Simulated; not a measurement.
## Finding the fault: ThTi2O6 (C2/m) (72 atoms)

Program: an electronic-structure code. The cell: 8 Th, 16 Ti and 48 O.

The input, input.yaml:

```yaml
crystal:
  lattice:
    - [9.822, 0.0, 0.0]
    - [0.0, 7.648, 0.0]
    - [-6.78784, 0.0, 12.32665]
  atoms:
    - { symbol: Th, position: [0.99931, 0.00106, 0.99998] }
    - { symbol: Th, position: [0.49982, 0.25036, 0.00113] }
    - { symbol: Ti, position: [0.81807, 0.00042, 0.19456] }
    - { symbol: Ti, position: [0.17416, 0.00078, 0.30264] }
    - { symbol: Ti, position: [0.3213, 0.24901, 0.19379] }
    - { symbol: Ti, position: [0.67748, 0.25011, 0.30226] }
    - { symbol: O, position: [0.79685, 0.24912, 0.20401] }
    - { symbol: O, position: [0.2023, 0.24769, 0.29505] }
    - { symbol: O, position: [0.30454, 0.00217, 0.20637] }
    - { symbol: O, position: [0.7007, 0.00078, 0.29388] }
    - { symbol: O, position: [0.97324, 0.99493, 0.15606] }
    - { symbol: O, position: [0.02387, 0.00099, 0.34052] }
    - { symbol: O, position: [0.47672, 0.24949, 0.15706] }
    - { symbol: O, position: [0.5249, 0.25048, 0.34124] }
    - { symbol: O, position: [0.66227, 0.00066, 0.05921] }
    - { symbol: O, position: [0.34002, 0.99874, 0.44093] }
    - { symbol: O, position: [0.16368, 0.24949, 0.05727] }
    - { symbol: O, position: [0.83582, 0.24605, 0.43975] }
    [... 48 atom lines left out ...]
    - { symbol: O, position: [0.47617, 0.74781, 0.65692] }
    - { symbol: O, position: [0.52678, 0.75042, 0.84117] }
    - { symbol: O, position: [0.66256, 0.50428, 0.56046] }
    - { symbol: O, position: [0.33738, 0.50058, 0.94235] }
    - { symbol: O, position: [0.16086, 0.7517, 0.55864] }
    - { symbol: O, position: [0.83968, 0.7531, 0.94316] }
kpoints:
  mp_grid: { grid: [1, 1, 1] }
hamiltonian:
  xc: pbe
scf:
  occupations: { method: tetrahedron }
  eigensolver: { kind: { support_functions: { accuracy: low } } }
  max_iter: 60
output:
  forces: true
```

Launch:

```
$ dft run input.yaml --threads 4 --pin off --max-ram 15872MiB --backend cpu --events-out ev --progress --plain --runs-dir out
```

The log of the run:

```text
Error: scf.eigensolver.kind.support_functions with scf.occupations.method: tetrahedron|tetrahedron_uncorrected — tetrahedra are not implemented on support functions; set another scf.occupations.method, or use scf.eigensolver.kind: auto
```

Wall time 0.02 s (4 threads of Arm Neoverse V2, shared host); peak memory 0.032 GiB.

What is at fault here, and what would mend it?

Tetrahedra on support functions: support_functions.accuracy = "low" and scf.occupations.method = "tetrahedron".

The fix is to go back to the occupations of the reference.

The program refused it before any cycle.

[Logs are printed without paths, hosts, clocks, repeated set-up lines and the standing remarks that a program may print on its own settings, such as how far it seeks lower states.]

[Hosts, paths, dates, database ids (printed as entryN), source tags and the programs' standing remarks are cut or masked in the printed files.]
